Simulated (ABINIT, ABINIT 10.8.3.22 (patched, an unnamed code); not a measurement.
# Ba2H3I (P-3m1): G0W0 on several meshes in ABINIT

Wanted: mesh dependence and cost of G0W0 for Ba2H3I (P-3m1).

Method: LDA and many-body steps on it, plane waves, in ABINIT 10.8.3.22 (patched build).

## 1. The structure

Symmetry: P-3m1, No. 164, trigonal system. Conventional cell: a = 4.536 Å, b = 4.536 Å, c = 8.120 Å, α = 90.00°, β = 90.00°, γ = 120.00°. Nearest to Ba lie 7 H at 2.64 to 3.02 Å and 3 I at 3.66 Å. Nearest to H lie 4 Ba at 2.64 to 2.67 Å. Nearest to H lie 6 H at 2.87 Å and 6 Ba at 3.02 Å. Nearest to I lie 6 Ba at 3.66 Å. Farther neighbours and most contacts between anions are not listed.

The cell and positions are those that the Materials Project relaxed with its own functionals (PBE, PBE+U or r2SCAN), kept fixed. Spin-orbit coupling is left out unless a step names it.

## 2. Empty states on the mesh, 3×3×1 mesh, 274 bands

This step: ABINIT 10.8.3.22 (patched build); DFT, LDA, plane waves, norm-conserving pseudopotentials.

The sums over transitions need many empty states on a uniform mesh; this step solves for them.

run.abi reads:

```
acell 3*1.0 Angstrom
rprim 
  4.536403231722 0.000000000020 0.000000000000
  -2.268201615878 3.928640440471 0.000000000000
  0.000000000000 0.000000000000 8.119554120000
ntypat 3
znucl 56 1 53
natom 6
typat 1 1 2 2 2 3
xred 
  0.666666666667 0.333333333333 0.684719380000
  0.333333333333 0.666666666667 0.315280620000
  0.666666666667 0.333333333333 0.356100520000
  0.333333333333 0.666666666667 0.643899480000
  0.000000000000 0.000000000000 0.500000000000
  0.000000000000 0.000000000000 0.000000000000
pp_dirpath "pseudos"
pseudos "Ba.upf, H.upf, I.upf"
ecut 31
ngkpt 3 3 1
nshiftk 1
shiftk 0 0 0
kptopt 1
chksymbreak 0
iscf -2
irdden 1
istwfk *1
nband 274
nbdbuf 24
tolwfr 1e-09
nstep 60
prtvol 0
indata_prefix "in"
outdata_prefix "out"
tmpdata_prefix "tmp"
```

The run is started by

```
$ abinit run.abi > log
```

Numbers of over 12 decimals in the logs are rounded to 6 here.

What it wrote:

```text
.Version 10.8.3.22 of ABINIT. v10.8.2 released Aug 2026.

 Symmetries : space group P-3 m 1 (#164); Bravais hP (primitive hexag.)
[... echo of the input left out ...]
== DATASET  1 ==================================================================
-   mpi_nproc: 1, omp_nthreads: -1 (-1 if OMP is not activated)

--- !DatasetInfo
iteration_state: {dtset: 1, }
dimensions: {natom: 6, nkpt: 3, mband: 274, nsppol: 1, nspinor: 1, nspden: 1, mpw: 8061, }
cutoff_energies: {ecut:  31.0, pawecutdg:  -1.0, }
[...]
2.87053    2.87053    2.88681    2.88681    2.88685    2.89610    2.91121    2.91121
   2.92217    2.92217    2.92807    2.95177    2.95191    2.95536    2.95554    2.97424
   2.97477    3.00236
 prteigrs : prtvol=0 or 1, do not print more k-points.

== END DATASET(S) ==============================================================
================================================================================

 -outvars: echo values of variables after computation  --------
            nband         274
             nkpt           3
          spgroup         164
 [... the other variables as echoed above ...]

 Calculation completed.
```

It took 4 min on 1 MPI rank of Arm Neoverse V2, shared host; peak memory 0.2 GiB.

This step gave:

```
gap                                                           : 2.309 eV
k of the valence top                                          : 0, 0, 0
k of the conduction bottom                                    : 0.3333, 0.3333, 0
least direct gap                                              : 2.472 eV
k points computed                                             : 3
lowest point of the top converged band, above the valence top : 71.5978 eV
```

On this mesh the gap is 2.309 eV.

The density comes from a self-consistent run that is not shown.

## 3. Screening, 3×3×1 mesh, 110 bands, screening to 114.3 eV

The RPA dielectric matrix is built and inverted for each q.

This step: RPA screening on LDA, plane waves, norm-conserving pseudopotentials.

Edit run.abi of step 2 so:

```diff
@@ -24,10 +24,11 @@
 chksymbreak 0
-iscf -2
-irdden 1
 istwfk *1
-nband 274
-nbdbuf 24
-tolwfr 1e-09
-nstep 60
-prtvol 0
+occopt 1
+irdwfk 1
+optdriver 3
+nband 110
+ecuteps 4.2
+inclvkb 2
+awtr 1
+symchi 1
 indata_prefix "in"
```

The run is started by

```
$ abinit run.abi > log
```

What it wrote:

```text
.Version 10.8.3.22 of ABINIT. v10.8.2 released Aug 2026.

 Symmetries : space group P-3 m 1 (#164); Bravais hP (primitive hexag.)
[... echo of the input left out ...]
== DATASET  1 ==================================================================
-   mpi_nproc: 1, omp_nthreads: -1 (-1 if OMP is not activated)

--- !DatasetInfo
iteration_state: {dtset: 1, }
dimensions: {natom: 6, nkpt: 3, mband: 110, nsppol: 1, nspinor: 1, nspden: 1, mpw: 8061, }
cutoff_energies: {ecut:  31.0, pawecutdg:  -1.0, }
electrons: {nelect:   3.00000000E+01, charge:   0.00000000E+00, occopt:   1.00000000E+00, tsmear:   1.00000000E-02, }

 SCREENING: Calculation of the susceptibility and dielectric matrices

 Based on a program developped by R.W. Godby, V. Olevano, G. Onida, and L. Reining.
 Incorporated in ABINIT by V. Olevano, G.-M. Rignanese, and M. Torrent.
.Using double precision arithmetic ; gwpc =  8

[... cell and pseudopotentials left out ...]
--------------------------------------------------------------------------------

 ==== K-mesh for the wavefunctions ====
 Number of points in the irreducible wedge :     3
[... list of points left out ...]
 Together with 12 symmetry operations and time-reversal symmetry
 yields     9 points in the full Brillouin Zone.

 ==== Q-mesh for the screening function ====
 Number of points in the irreducible wedge :     3
[... list of points left out ...]
 Together with 12 symmetry operations and time-reversal symmetry
 yields     9 points in the full Brillouin Zone.

 setmesh: FFT mesh size selected  =    25x   25x   54
          total number of points  =        33750

 vcoul_init : cutoff-mode = AUXILIARY_FUNCTION
 q-points for optical limit:   1
     1)      0.000010    0.000020    0.000030

- screening: taking advantage of time-reversal symmetry
- Maximum band index for partially occupied states nbvw = 15
- Remaining bands to be divided among processors   nbcw = 95
- Number of bands treated by each node ~95

 Number of electrons calculated from density =   30.0000; Expected =   30.0000
 average of density, n =  0.030721
 r_s =    1.9807
 omega_plasma =   16.9073 [eV]

 calculating chi0 at frequencies [eV] :
  1    0.000000E+00    0.000000E+00
  2    0.000000E+00    1.690732E+01

--------------------------------------------------------------------------------
  q-point number  1        q = ( 0.000000, 0.000000, 0.000000) [r.l.u.]
--------------------------------------------------------------------------------
[... chi0 elements left out ...]
 For q-point:  0.000010 0.000020 0.000030
  dielectric constant =   4.9507
  dielectric constant without local fields =   5.6624

  Average fulfillment of the sum rule on Im[epsilon] for q-point    1 :     84.30  [%]
[... wings left out ...]
  q-point number  2        q = ( 0.333333, 0.000000, 0.000000) [r.l.u.]
--------------------------------------------------------------------------------
[... chi0 elements left out ...]
  Average fulfillment of the sum rule on Im[epsilon] for q-point    2 :     88.95  [%]

 [... 1 further q-points ...]
```

Elapsed: 29 s, on 1 MPI rank; peak memory 0.33 GiB.

This step gave:

```yaml
eps_infinity_with_local_fields_on_this_mesh_along_the_program_s_q_direction: 4.951
the_same_without_local_fields: 5.662
plasma_frequency: 16.91 eV
plane_waves_in_the_screening_matrix: 387
```

Local fields lower ε∞ by 13 %. On a Γ-centred mesh this coarse the value itself is usually too large, while a short band sum pulls it down.

## 4. 3×3×1

The self-energy is evaluated for the states that the input lists, and the levels follow from it, in one-shot runs by the linearised quasiparticle equation.

This step: G0W0 on LDA, plane waves, norm-conserving pseudopotentials.

Edit run.abi of step 3 so:

```diff
@@ -27,8 +27,17 @@
 irdwfk 1
-optdriver 3
+optdriver 4
 nband 110
+gwcalctyp 0
+ecutsigx 31
+symsigma 1
+nkptgw 2
+kptgw 
+  0.0000000000 0.0000000000 0.0000000000
+  0.3333333333 0.3333333333 0.0000000000
+bdgw 
+  14 18
+  14 17
 ecuteps 4.2
-inclvkb 2
-awtr 1
-symchi 1
+irdscr 1
+ppmodel 1
 indata_prefix "in"
```

The run is started by

```
$ abinit run.abi > log
```

What it wrote:

```text
.Version 10.8.3.22 of ABINIT. v10.8.2 released Aug 2026.

 Symmetries : space group P-3 m 1 (#164); Bravais hP (primitive hexag.)
[... echo of the input left out ...]
== DATASET  1 ==================================================================
-   mpi_nproc: 1, omp_nthreads: -1 (-1 if OMP is not activated)

--- !DatasetInfo
iteration_state: {dtset: 1, }
dimensions: {natom: 6, nkpt: 3, mband: 110, nsppol: 1, nspinor: 1, nspden: 1, mpw: 8061, }
cutoff_energies: {ecut:  31.0, pawecutdg:  -1.0, }
electrons: {nelect:   3.00000000E+01, charge:   0.00000000E+00, occopt:   1.00000000E+00, tsmear:   1.00000000E-02, }

 SIGMA: Calculation of the GW corrections

 Based on a program developped by R.W. Godby, V. Olevano, G. Onida, and L. Reining.
 Incorporated in ABINIT by V. Olevano, G.-M. Rignanese, and M. Torrent.
.Using double precision arithmetic ; gwpc =  8

[... cell and pseudopotentials left out ...]
--------------------------------------------------------------------------------

 ==== K-mesh for the wavefunctions ====
 Number of points in the irreducible wedge :     3
[... list of points left out ...]
 Together with 12 symmetry operations and time-reversal symmetry
 yields     9 points in the full Brillouin Zone.

 ==== Q-mesh for screening function ====
 Number of points in the irreducible wedge :     3
[... list of points left out ...]
 Together with 12 symmetry operations and time-reversal symmetry
 yields     9 points in the full Brillouin Zone.

 vcoul_init : cutoff-mode = AUXILIARY_FUNCTION
 q-points for optical limit:   1
     1)      0.000010    0.000020    0.000030
 setmesh: FFT mesh size selected  =    40x   40x   80
          total number of points  =       128000

 Number of electrons calculated from density =   30.0000; Expected =   30.0000
 average of density, n =  0.030721
 r_s =    1.9807
 omega_plasma =   16.9073 [eV]

 === KS Band Gaps ===
  >>>> For spin  1
   Minimum direct gap =   2.4719 [eV], located at k-point      :   0.0000  0.0000  0.0000
   Fundamental gap    =   2.3089 [eV], Top of valence bands at :   0.0000  0.0000  0.0000
                                       Bottom of conduction at :   0.3333  0.3333  0.0000
 SIGMA fundamental parameters:
 PLASMON POLE MODEL  1
 number of plane-waves for SigmaX                 8055
 number of plane-waves for SigmaC and W            387
 number of plane-waves for wavefunctions          8055
 number of bands                                   110
 number of independent spin polarizations            1
 number of spinorial components                      1
 number of k-points in IBZ                           3
 number of q-points in IBZ                           3
 number of symmetry operations                      12
 number of k-points in BZ                            9
 number of q-points in BZ                            9
 number of frequencies for dSigma/dE                 9
 frequency step for dSigma/dE [eV]                0.25
 number of omega for Sigma on real axis              0
 max omega for Sigma on real axis  [eV]           0.00
 zcut for avoiding poles [eV]                     0.10

 EPSILON^-1 parameters (SCR file):
 dimension of the eps^-1 matrix on file            387
 dimension of the eps^-1 matrix used               387
 number of plane-waves for wavefunctions          8055
 number of bands                                   110
 number of q-points in IBZ                           3
 number of frequencies                               2
 number of real frequencies                          1
 number of imag frequencies                          1

 matrix elements of self-energy operator (all in [eV])

 Perturbative Calculation

--- !SelfEnergy_ee
iteration_state: {dtset: 1, }
kpoint     : [   0.000,    0.000,    0.000, ]
spin       : 1
KS_gap     :    2.472
QP_gap     :    3.992
Delta_QP_KS:    1.520
data: !SigmaeeData |
     Band     E0 <VxcDFT>   SigX SigC(E0)      Z dSigC/dE  Sig(E)    E-E0       E
       14   1.709 -10.744 -13.929   2.295   0.772  -0.295 -11.431  -0.687   1.022
       15   3.886 -10.469 -13.064   1.772   0.775  -0.290 -11.108  -0.638   3.248
       16   6.358  -8.401  -3.923  -3.403   0.820  -0.220  -7.519   0.882   7.240
       17   6.437  -9.533  -4.745  -3.466   0.813  -0.230  -8.458   1.076   7.512
       18   6.437  -9.533  -4.745  -3.466   0.813  -0.230  -8.458   1.076   7.512

--- !SelfEnergy_ee
iteration_state: {dtset: 1, }
kpoint     : [   0.333,    0.333,    0.000, ]
spin       : 1
KS_gap     :    4.127
QP_gap     :    5.802
Delta_QP_KS:    1.675
data: !SigmaeeData |
     Band     E0 <VxcDFT>   SigX SigC(E0)      Z dSigC/dE  Sig(E)    E-E0       E
       14   2.068 -10.852 -14.136   2.365   0.772  -0.296 -11.561  -0.709   1.360
       15   2.068 -10.852 -14.136   2.365   0.772  -0.296 -11.561  -0.709   1.360
       16   6.195  -8.824  -4.202  -3.437   0.816  -0.226  -7.858   0.966   7.161
       17   6.195  -8.824  -4.202  -3.437   0.816  -0.226  -7.858   0.966   7.161

== END DATASET(S) ==============================================================
================================================================================

 -outvars: echo values of variables after computation  --------
           etotal      0.0000000000E+00
            nband         110
             nkpt           3
          spgroup         164
 [... the other variables as echoed above ...]

 Calculation completed.
```

Run time: 22 s. Hardware: 1 MPI rank; peak memory 0.32 GiB.

Numbers from this step:

```yaml
g0w0_gap_on_the_points_computed: 3.913 eV
starting_gap_on_the_mesh: 2.309 eV
k_of_the_valence_top: 0, 0, 0
k_of_the_conduction_bottom: 0.3333, 0.3333, 0
z_at_the_valence_top: 0.775
z_at_the_conduction_bottom: 0.816
least_direct_g0w0_gap_on_the_computed_points: 3.992 eV
```

The gap on the mesh goes from 2.31 eV to 3.91 eV, a correction of +1.60 eV.

## 5. Empty states on the mesh, 3×3×2 mesh, 120 bands

This step: DFT, LDA, plane waves, norm-conserving pseudopotentials.

Edit run.abi of step 4 so:

```diff
@@ -19,3 +19,3 @@
 ecut 31
-ngkpt 3 3 1
+ngkpt 3 3 2
 nshiftk 1
@@ -24,20 +24,10 @@
 chksymbreak 0
+iscf -2
+irdden 1
 istwfk *1
-occopt 1
-irdwfk 1
-optdriver 4
-nband 110
-gwcalctyp 0
-ecutsigx 31
-symsigma 1
-nkptgw 2
-kptgw 
-  0.0000000000 0.0000000000 0.0000000000
-  0.3333333333 0.3333333333 0.0000000000
-bdgw 
-  14 18
-  14 17
-ecuteps 4.2
-irdscr 1
-ppmodel 1
+nband 120
+nbdbuf 10
+tolwfr 1e-09
+nstep 60
+prtvol 0
 indata_prefix "in"
```

The run is started by

```
$ abinit run.abi > log
```

What it wrote:

```text
.Version 10.8.3.22 of ABINIT. v10.8.2 released Aug 2026.

 Symmetries : space group P-3 m 1 (#164); Bravais hP (primitive hexag.)
[... echo of the input left out ...]
== DATASET  1 ==================================================================
-   mpi_nproc: 1, omp_nthreads: -1 (-1 if OMP is not activated)

--- !DatasetInfo
iteration_state: {dtset: 1, }
dimensions: {natom: 6, nkpt: 6, mband: 120, nsppol: 1, nspinor: 1, nspden: 1, mpw: 8090, }
cutoff_energies: {ecut:  31.0, pawecutdg:  -1.0, }
[...]
1.39699    1.42267    1.45130    1.45130    1.46757    1.47881    1.50157    1.50157
   1.51135    1.51287    1.51287    1.52770    1.52773    1.55191    1.55304    1.56295
 prteigrs : prtvol=0 or 1, do not print more k-points.

== END DATASET(S) ==============================================================
================================================================================

 -outvars: echo values of variables after computation  --------
            nband         120
             nkpt           6
          spgroup         164
 [... the other variables as echoed above ...]

 Calculation completed.
```

Wall time 2.5 min (1 MPI rank); peak memory 0.17 GiB.

Numbers from this step:

```yaml
gap: 2.257 eV
k_of_the_valence_top: 0, 0, 0.5
k_of_the_conduction_bottom: 0.3333, 0.3333, 0
least_direct_gap: 2.324 eV
k_points_computed: 6
lowest_point_of_the_top_converged_band_above_the_valence_top: 34.89 eV
```

On this mesh the gap is 2.257 eV.

## 6. Screening, 3×3×2 mesh, 110 bands, screening to 114.3 eV

This step: RPA screening on LDA, plane waves, norm-conserving pseudopotentials.

Edit run.abi of step 5 so:

```diff
@@ -24,10 +24,11 @@
 chksymbreak 0
-iscf -2
-irdden 1
 istwfk *1
-nband 120
-nbdbuf 10
-tolwfr 1e-09
-nstep 60
-prtvol 0
+occopt 1
+irdwfk 1
+optdriver 3
+nband 110
+ecuteps 4.2
+inclvkb 2
+awtr 1
+symchi 1
 indata_prefix "in"
```

The run is started by

```
$ abinit run.abi > log
```

What it wrote:

```text
.Version 10.8.3.22 of ABINIT. v10.8.2 released Aug 2026.

 Symmetries : space group P-3 m 1 (#164); Bravais hP (primitive hexag.)
[... echo of the input left out ...]
== DATASET  1 ==================================================================
-   mpi_nproc: 1, omp_nthreads: -1 (-1 if OMP is not activated)

--- !DatasetInfo
iteration_state: {dtset: 1, }
dimensions: {natom: 6, nkpt: 6, mband: 110, nsppol: 1, nspinor: 1, nspden: 1, mpw: 8090, }
cutoff_energies: {ecut:  31.0, pawecutdg:  -1.0, }
electrons: {nelect:   3.00000000E+01, charge:   0.00000000E+00, occopt:   1.00000000E+00, tsmear:   1.00000000E-02, }

 SCREENING: Calculation of the susceptibility and dielectric matrices

 Based on a program developped by R.W. Godby, V. Olevano, G. Onida, and L. Reining.
 Incorporated in ABINIT by V. Olevano, G.-M. Rignanese, and M. Torrent.
.Using double precision arithmetic ; gwpc =  8

[... cell and pseudopotentials left out ...]
--------------------------------------------------------------------------------

 ==== K-mesh for the wavefunctions ====
 Number of points in the irreducible wedge :     6
[... list of points left out ...]
 Together with 12 symmetry operations and time-reversal symmetry
 yields    18 points in the full Brillouin Zone.

 ==== Q-mesh for the screening function ====
 Number of points in the irreducible wedge :     6
[... list of points left out ...]
 Together with 12 symmetry operations and time-reversal symmetry
 yields    18 points in the full Brillouin Zone.

 setmesh: FFT mesh size selected  =    25x   25x   54
          total number of points  =        33750

 vcoul_init : cutoff-mode = AUXILIARY_FUNCTION
 q-points for optical limit:   1
     1)      0.000010    0.000020    0.000030

- screening: taking advantage of time-reversal symmetry
- Maximum band index for partially occupied states nbvw = 15
- Remaining bands to be divided among processors   nbcw = 95
- Number of bands treated by each node ~95

 Number of electrons calculated from density =   30.0000; Expected =   30.0000
 average of density, n =  0.030721
 r_s =    1.9807
 omega_plasma =   16.9073 [eV]

 calculating chi0 at frequencies [eV] :
  1    0.000000E+00    0.000000E+00
  2    0.000000E+00    1.690732E+01

--------------------------------------------------------------------------------
  q-point number  1        q = ( 0.000000, 0.000000, 0.000000) [r.l.u.]
--------------------------------------------------------------------------------
[... chi0 elements left out ...]
 For q-point:  0.000010 0.000020 0.000030
  dielectric constant =   5.2696
  dielectric constant without local fields =   5.9946

  Average fulfillment of the sum rule on Im[epsilon] for q-point    1 :     84.25  [%]
[... wings left out ...]
  q-point number  2        q = ( 0.333333, 0.000000, 0.000000) [r.l.u.]
--------------------------------------------------------------------------------
[... chi0 elements left out ...]
  Average fulfillment of the sum rule on Im[epsilon] for q-point    2 :     88.99  [%]

 [... 4 further q-points ...]
```

Elapsed: 87 s, on 1 MPI rank; peak memory 0.53 GiB.

This step gave:

```
ε∞ with local fields, on this mesh, along the program's q direction : 5.270
the same without local fields                                       : 5.995
plasma frequency                                                    : 16.91 eV
plane waves in the screening matrix                                 : 387
```

(Part 1 of 2 ends here.)

[Paths, hosts, dates, memory and timing lines, banners, echoed tables and standing remarks are left out of the program output.]

[Logs are printed without paths, hosts, clocks, repeated set-up lines and the standing remarks that a program may print on its own settings, such as how far it seeks lower states.]

[Runs of the session that timed out or met a known fault of the program may be left out.]

[Hosts, paths, dates, database ids (printed as entryN), source tags and the programs' standing remarks are cut or masked in the printed files.]

[G0W0 gaps are taken among the corrected bands and points alone; a level outside them can change the order at an edge.]

[Where the unnamed code stands beside ABINIT at settings called matched, ABINIT's density can come from a denser mesh and the files from another edition; pairs whose starting gaps differed by over 0.03 eV were left out, so agreement reads better than it is.]
